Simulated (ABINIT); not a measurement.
# Beyond one shot: PbF2 (Fluorocronite), part 3 of 3

Wanted: G0W0 and self-consistent gaps of PbF2 (Fluorocronite), with the cost of the cycles.

ABINIT 10.8.3; LDA and many-body steps on it, plane waves. Known limits of the many-body steps: not at the basis limit; no spin-orbit coupling; coarse k mesh.

So far. Step 10 (evGW, cycle 1): Against G0W0 in ABINIT (4×4×4 mesh, 81 bands, screening to 130.6 eV, Godby-Needs plasmon pole), the gap moves by +0.840 eV. Step 13 (evGW, cycle 2): Against the cycle before, the gap moves by +0.091 eV.

The database entry behind the starting cell differs from later determinations by our own check (0.1 to 0.3 % short, probably kX units), so it need not match the best structure at ambient conditions.

## (15) Screening, 4×4×4 mesh, 81 bands, screening to 130.6 eV

This step: RPA screening on LDA from quasiparticle energies, plane waves, norm-conserving pseudopotentials.

Input file run.abi:

```
acell 3*1.0 Angstrom
rprim 
  -0.000000000000 2.963660000000 2.963660000000
  2.963660000000 0.000000000000 2.963660000000
  2.963660000000 2.963660000000 -0.000000000000
ntypat 2
znucl 82 9
natom 3
typat 1 2 2
xred 
  0.000000000000 0.000000000000 0.000000000000
  0.250000000000 0.250000000000 0.250000000000
  0.750000000000 0.750000000000 0.750000000000
pp_dirpath "pseudos"
pseudos "Pb.upf, F.upf"
ecut 36
ngkpt 4 4 4
nshiftk 1
shiftk 0 0 0
kptopt 1
chksymbreak 0
istwfk *1
occopt 1
irdwfk 1
optdriver 3
nband 81
ecuteps 4.8
inclvkb 2
awtr 1
symchi 1
irdqps 1
gwcalctyp 10
nqptdm 7
qptdm 
  0.2500000000 0.0000000000 0.0000000000
  0.5000000000 0.0000000000 0.0000000000
  0.2500000000 0.2500000000 0.0000000000
  0.5000000000 0.2500000000 0.0000000000
  -0.2500000000 0.2500000000 0.0000000000
  0.5000000000 0.5000000000 0.0000000000
  -0.2500000000 0.5000000000 0.2500000000
indata_prefix "in"
outdata_prefix "out"
tmpdata_prefix "tmp"
```

Input file mrgscr.stdin:

```
2
merged
q0_SCR
out_SCR
1
```

Launch:

```
OMP_NUM_THREADS=1 mpirun -n 4 abinit run.abi > log; mrgscr < mrgscr.stdin
```

Numbers of over 12 decimals in the logs are rounded to 6 here.

Output:

```text
.Version 10.8.3 of ABINIT. v10.8.2 released Aug 2026.

 Symmetries : space group Fm -3 m (#225); Bravais cF (face-center cubic)
[... echo of the input left out ...]
== DATASET  1 ==================================================================
-   mpi_nproc: 4, omp_nthreads: 1 (-1 if OMP is not activated)

--- !DatasetInfo
iteration_state: {dtset: 1, }
dimensions: {natom: 3, nkpt: 8, mband: 81, nsppol: 1, nspinor: 1, nspden: 1, mpw: 3695, }
cutoff_energies: {ecut:  36.0, pawecutdg:  -1.0, }
[...]
q-point number  1        q = ( 0.250000, 0.000000, 0.000000) [r.l.u.]
--------------------------------------------------------------------------------
[... chi0 elements left out ...]
  Average fulfillment of the sum rule on Im[epsilon] for q-point    2 :     74.69  [%]

--------------------------------------------------------------------------------
  q-point number  2        q = ( 0.500000, 0.000000, 0.000000) [r.l.u.]
--------------------------------------------------------------------------------
[... chi0 elements left out ...]
  Average fulfillment of the sum rule on Im[epsilon] for q-point    3 :     65.98  [%]

 [... 5 further q-points ...]
```

Run time: 23 s. Hardware: 4 MPI ranks of Arm Neoverse V1, shared host; peak memory 0.86 GiB.

Numbers from this step:

```
plasma frequency                    : 30.88 eV
plane waves in the screening matrix : 169
```

This screening reads the quasiparticle levels of the cycle before.

## (16) evGW, cycle 3

This step: evGW on LDA, plane waves, norm-conserving pseudopotentials.

Edit run.abi of step 15 so:

```diff
@@ -24,12 +24,10 @@
 irdwfk 1
-optdriver 3
+optdriver 4
 nband 81
-ecuteps 4.8
-inclvkb 2
-awtr 1
-symchi 1
-irdqps 1
 gwcalctyp 10
-nqptdm 7
-qptdm 
+ecutsigx 36
+symsigma 1
+nkptgw 8
+kptgw 
+  0.0000000000 0.0000000000 0.0000000000
   0.2500000000 0.0000000000 0.0000000000
@@ -41,2 +39,15 @@
   -0.2500000000 0.5000000000 0.2500000000
+bdgw 
+  12 22
+  12 22
+  12 22
+  12 22
+  12 22
+  12 22
+  12 22
+  12 22
+ecuteps 4.8
+irdscr 1
+ppmodel 1
+irdqps 1
 indata_prefix "in"
```

Launch:

```
OMP_NUM_THREADS=1 mpirun -n 4 abinit run.abi > log
```

Output:

```text
.Version 10.8.3 of ABINIT. v10.8.2 released Aug 2026.

 Symmetries : space group Fm -3 m (#225); Bravais cF (face-center cubic)
[... echo of the input left out ...]
== DATASET  1 ==================================================================
-   mpi_nproc: 4, omp_nthreads: 1 (-1 if OMP is not activated)

--- !DatasetInfo
iteration_state: {dtset: 1, }
dimensions: {natom: 3, nkpt: 8, mband: 81, nsppol: 1, nspinor: 1, nspden: 1, mpw: 3695, }
cutoff_energies: {ecut:  36.0, pawecutdg:  -1.0, }
[...]
.  kptgw no:  3; Maximum DeltaE = (  -0.009   0.000) for band index:  3
[...]
.  kptgw no:  7; Maximum DeltaE = (  -0.010  -0.000) for band index:  4
.  kptgw no:  8; Maximum DeltaE = (  -0.008   0.002) for band index:  3

== END DATASET(S) ==============================================================
================================================================================

 -outvars: echo values of variables after computation  --------
           etotal      0.0000000000E+00
            nband          81
             nkpt           8
          spgroup         225
 [... the other variables as echoed above ...]

 Calculation completed.
```

It took 70 s on 4 MPI ranks; peak memory 1.3 GiB; 4.6 min of CPU time.

This step gave:

| Property | Result |
| --- | --- |
| quasiparticle gap on the mesh | 7.439 eV |
| gap of the density functional on the mesh | 4.278 eV |
| k of the valence top | -0.25, 0.5, 0.25 |
| k of the conduction bottom | 0.5, 0.5, 0 |
| least direct quasiparticle gap on the computed points | 7.609 eV |

Against the cycle before, the gap moves by +0.011 eV.

## (17) Screening, 4×4×4 mesh, 81 bands, screening to 130.6 eV

This step: RPA screening on LDA, plane waves, norm-conserving pseudopotentials.

Input file run.abi:

```
acell 3*1.0 Angstrom
rprim 
  -0.000000000000 2.963660000000 2.963660000000
  2.963660000000 0.000000000000 2.963660000000
  2.963660000000 2.963660000000 -0.000000000000
ntypat 2
znucl 82 9
natom 3
typat 1 2 2
xred 
  0.000000000000 0.000000000000 0.000000000000
  0.250000000000 0.250000000000 0.250000000000
  0.750000000000 0.750000000000 0.750000000000
pp_dirpath "pseudos"
pseudos "Pb.upf, F.upf"
ecut 36
ngkpt 4 4 4
nshiftk 1
shiftk 0 0 0
kptopt 1
chksymbreak 0
istwfk *1
occopt 1
irdwfk 1
optdriver 3
nband 81
ecuteps 4.8
inclvkb 2
awtr 1
symchi 1
gwcalctyp 10
mbpt_sciss 3.403 eV
nqptdm 1
qptdm 
  0 0 0
indata_prefix "in"
outdata_prefix "out"
tmpdata_prefix "tmp"
```

Output:

```text
.Version 10.8.3 of ABINIT. v10.8.2 released Aug 2026.

 Symmetries : space group Fm -3 m (#225); Bravais cF (face-center cubic)
[... echo of the input left out ...]
== DATASET  1 ==================================================================
-   mpi_nproc: 4, omp_nthreads: 1 (-1 if OMP is not activated)

--- !DatasetInfo
iteration_state: {dtset: 1, }
dimensions: {natom: 3, nkpt: 8, mband: 81, nsppol: 1, nspinor: 1, nspden: 1, mpw: 3695, }
cutoff_energies: {ecut:  36.0, pawecutdg:  -1.0, }
[...]
[... chi0 elements left out ...]
 For q-point:  0.000010 0.000020 0.000030
  dielectric constant =   2.6775
  dielectric constant without local fields =   3.0407

  Average fulfillment of the sum rule on Im[epsilon] for q-point    1 :     57.76  [%]
[... wings left out ...]
== END DATASET(S) ==============================================================
================================================================================

 -outvars: echo values of variables after computation  --------
           etotal      0.0000000000E+00
            nband          81
             nkpt           8
          spgroup         225
 [... the other variables as echoed above ...]

 Calculation completed.
```

Elapsed: 6.7 s, on 4 MPI ranks; peak memory 0.86 GiB.

This step gave:

```yaml
eps_infinity_with_local_fields_on_this_mesh_along_the_program_s_q_direction: 2.678
the_same_without_local_fields: 3.041
plasma_frequency: 30.88 eV
plane_waves_in_the_screening_matrix: 169
```

This screening uses the functional's bands under a rigid shift, the mean opening of the cycle before.

## (18) Screening, 4×4×4 mesh, 81 bands, screening to 130.6 eV

This step: RPA screening on LDA from quasiparticle energies, plane waves, norm-conserving pseudopotentials.

Edit run.abi of step 17 so:

```diff
@@ -30,7 +30,13 @@
 symchi 1
+irdqps 1
 gwcalctyp 10
-mbpt_sciss 3.403 eV
-nqptdm 1
+nqptdm 7
 qptdm 
-  0 0 0
+  0.2500000000 0.0000000000 0.0000000000
+  0.5000000000 0.0000000000 0.0000000000
+  0.2500000000 0.2500000000 0.0000000000
+  0.5000000000 0.2500000000 0.0000000000
+  -0.2500000000 0.2500000000 0.0000000000
+  0.5000000000 0.5000000000 0.0000000000
+  -0.2500000000 0.5000000000 0.2500000000
 indata_prefix "in"
```

mrgscr.stdin is that of step 15.

Launch:

```
OMP_NUM_THREADS=1 mpirun -n 4 abinit run.abi > log; mrgscr < mrgscr.stdin
```

Output:

```text
.Version 10.8.3 of ABINIT. v10.8.2 released Aug 2026.

 Symmetries : space group Fm -3 m (#225); Bravais cF (face-center cubic)
[... echo of the input left out ...]
== DATASET  1 ==================================================================
-   mpi_nproc: 4, omp_nthreads: 1 (-1 if OMP is not activated)

--- !DatasetInfo
iteration_state: {dtset: 1, }
dimensions: {natom: 3, nkpt: 8, mband: 81, nsppol: 1, nspinor: 1, nspden: 1, mpw: 3695, }
cutoff_energies: {ecut:  36.0, pawecutdg:  -1.0, }
[...]
q-point number  1        q = ( 0.250000, 0.000000, 0.000000) [r.l.u.]
--------------------------------------------------------------------------------
[... chi0 elements left out ...]
  Average fulfillment of the sum rule on Im[epsilon] for q-point    2 :     74.71  [%]

--------------------------------------------------------------------------------
  q-point number  2        q = ( 0.500000, 0.000000, 0.000000) [r.l.u.]
--------------------------------------------------------------------------------
[... chi0 elements left out ...]
  Average fulfillment of the sum rule on Im[epsilon] for q-point    3 :     65.99  [%]

 [... 5 further q-points ...]
```

Wall time 23 s (4 MPI ranks); peak memory 0.86 GiB; 92 s of CPU time.

Numbers from this step:

```
plasma frequency                    : 30.88 eV
plane waves in the screening matrix : 169
```

This screening reads the quasiparticle levels of the cycle before.

## (19) evGW, cycle 4

This step: evGW on LDA, plane waves, norm-conserving pseudopotentials.

Edit run.abi of step 18 so:

```diff
@@ -24,12 +24,10 @@
 irdwfk 1
-optdriver 3
+optdriver 4
 nband 81
-ecuteps 4.8
-inclvkb 2
-awtr 1
-symchi 1
-irdqps 1
 gwcalctyp 10
-nqptdm 7
-qptdm 
+ecutsigx 36
+symsigma 1
+nkptgw 8
+kptgw 
+  0.0000000000 0.0000000000 0.0000000000
   0.2500000000 0.0000000000 0.0000000000
@@ -41,2 +39,15 @@
   -0.2500000000 0.5000000000 0.2500000000
+bdgw 
+  12 22
+  12 22
+  12 22
+  12 22
+  12 22
+  12 22
+  12 22
+  12 22
+ecuteps 4.8
+irdscr 1
+ppmodel 1
+irdqps 1
 indata_prefix "in"
```

Launch:

```
OMP_NUM_THREADS=1 mpirun -n 4 abinit run.abi > log
```

Output:

```text
.Version 10.8.3 of ABINIT. v10.8.2 released Aug 2026.

 Symmetries : space group Fm -3 m (#225); Bravais cF (face-center cubic)
[... echo of the input left out ...]
== DATASET  1 ==================================================================
-   mpi_nproc: 4, omp_nthreads: 1 (-1 if OMP is not activated)

--- !DatasetInfo
iteration_state: {dtset: 1, }
dimensions: {natom: 3, nkpt: 8, mband: 81, nsppol: 1, nspinor: 1, nspden: 1, mpw: 3695, }
cutoff_energies: {ecut:  36.0, pawecutdg:  -1.0, }
[...]
.  kptgw no:  3; Maximum DeltaE = (  -0.001   0.000) for band index:  1
[...]
.  kptgw no:  7; Maximum DeltaE = (  -0.001   0.001) for band index:  4
.  kptgw no:  8; Maximum DeltaE = (  -0.000   0.000) for band index:  1

== END DATASET(S) ==============================================================
================================================================================

 -outvars: echo values of variables after computation  --------
           etotal      0.0000000000E+00
            nband          81
             nkpt           8
          spgroup         225
 [... the other variables as echoed above ...]

 Calculation completed.
```

Wall time 70 s (4 MPI ranks); peak memory 1.3 GiB.

This step gave:

```yaml
quasiparticle_gap_on_the_mesh: 7.441 eV
gap_of_the_density_functional_on_the_mesh: 4.278 eV
k_of_the_valence_top: -0.25, 0.5, 0.25
k_of_the_conduction_bottom: 0.5, 0.5, 0
least_direct_quasiparticle_gap_on_the_computed_points: 7.611 eV
```

Against the cycle before, the gap moves by +0.002 eV.

## (20) Side by side

Times are wall times on 4 MPI ranks of Arm Neoverse V1, shared host, good to a factor of about two. A run's time includes the screening step that it read.

```
           run   mesh  bands  screening cutoff (eV)  DFT gap (eV)  gap on the mesh (eV)  direct (eV)  ε∞ used   time
          G0W0  4×4×4     81                  130.6         4.278                 6.497        6.678     3.28   38 s
evGW0, cycle 1  4×4×4     81                  130.6         4.278                 6.924        7.107     3.28   98 s
evGW0, cycle 2  4×4×4     81                  130.6         4.278                 6.788        6.964     3.28   98 s
evGW0, cycle 3  4×4×4     81                  130.6         4.278                 6.792        6.970     3.28   98 s
 evGW, cycle 1  4×4×4     81                  130.6         4.278                 7.337        7.508     2.77   99 s
 evGW, cycle 2  4×4×4     81                  130.6         4.278                 7.428        7.598     2.69  100 s
 evGW, cycle 3  4×4×4     81                  130.6         4.278                 7.439        7.609     2.68  100 s
 evGW, cycle 4  4×4×4     81                  130.6         4.278                 7.441        7.611     2.68   99 s
```

## (21) What came out

```
G0W0           : 6.497 eV
evGW0, cycle 1 : 6.924 eV
evGW0, cycle 2 : 6.788 eV
evGW0, cycle 3 : 6.792 eV
evGW, cycle 1  : 7.337 eV
evGW, cycle 2  : 7.428 eV
evGW, cycle 3  : 7.439 eV
evGW, cycle 4  : 7.441 eV
known limits   : not at the basis limit; no spin-orbit coupling; coarse k mesh
```

**Reading.** Only the bands that the input lists are updated; the others, empty or deep, keep the functional's energies or take a rigid shift. The evGW loop starts from the last levels of evGW0, so its cycles and time come on top of those. evGW0 ends at 6.79 eV, +0.29 eV from G0W0, after 3 cycles that took 3.5 min beside the first screening; the last moved the gap by 0.004 eV. evGW ends at 7.44 eV, +0.94 eV from G0W0, after 4 cycles that took 6.6 min beside the first screening; the last moved the gap by 0.002 eV. The first cycle of evGW0 takes the full correction, without the factor Z, so it overshoots the one-shot value. Bands and cutoff are finite, so the gap is not at the basis limit. The miss can reach some tenths of an eV and take either sign; the mesh is an error of its own. The 4×4×4 mesh is coarse for this cell, which bears on the long-range parts of exchange and screening. Where an edge is built on 6p states of lead, bismuth or thallium, scalar-relativistic gaps usually stand too wide, by a few tenths to over one eV. In the updated screening the q = 0 part is built from Kohn-Sham bands under a rigid shift, the other q from the quasiparticle levels. The many-body steps are scalar-relativistic: spin-orbit coupling is not in them.

[Paths, hosts, dates, memory and timing lines, banners, echoed tables and standing remarks are left out of the program output.]

[Logs are printed without paths, hosts, clocks, repeated set-up lines and the standing remarks that a program may print on its own settings, such as how far it seeks lower states.]

[Runs of the session that timed out or met a known fault of the program may be left out.]

[Hosts, paths, dates, database ids (printed as entryN), source tags and the programs' standing remarks are cut or masked in the printed files.]

[G0W0 gaps are taken among the corrected bands and points alone; a level outside them can change the order at an edge.]

[Where the unnamed code stands beside ABINIT at settings called matched, ABINIT's density can come from a denser mesh and the files from another edition; pairs whose starting gaps differed by over 0.03 eV were left out, so agreement reads better than it is.]
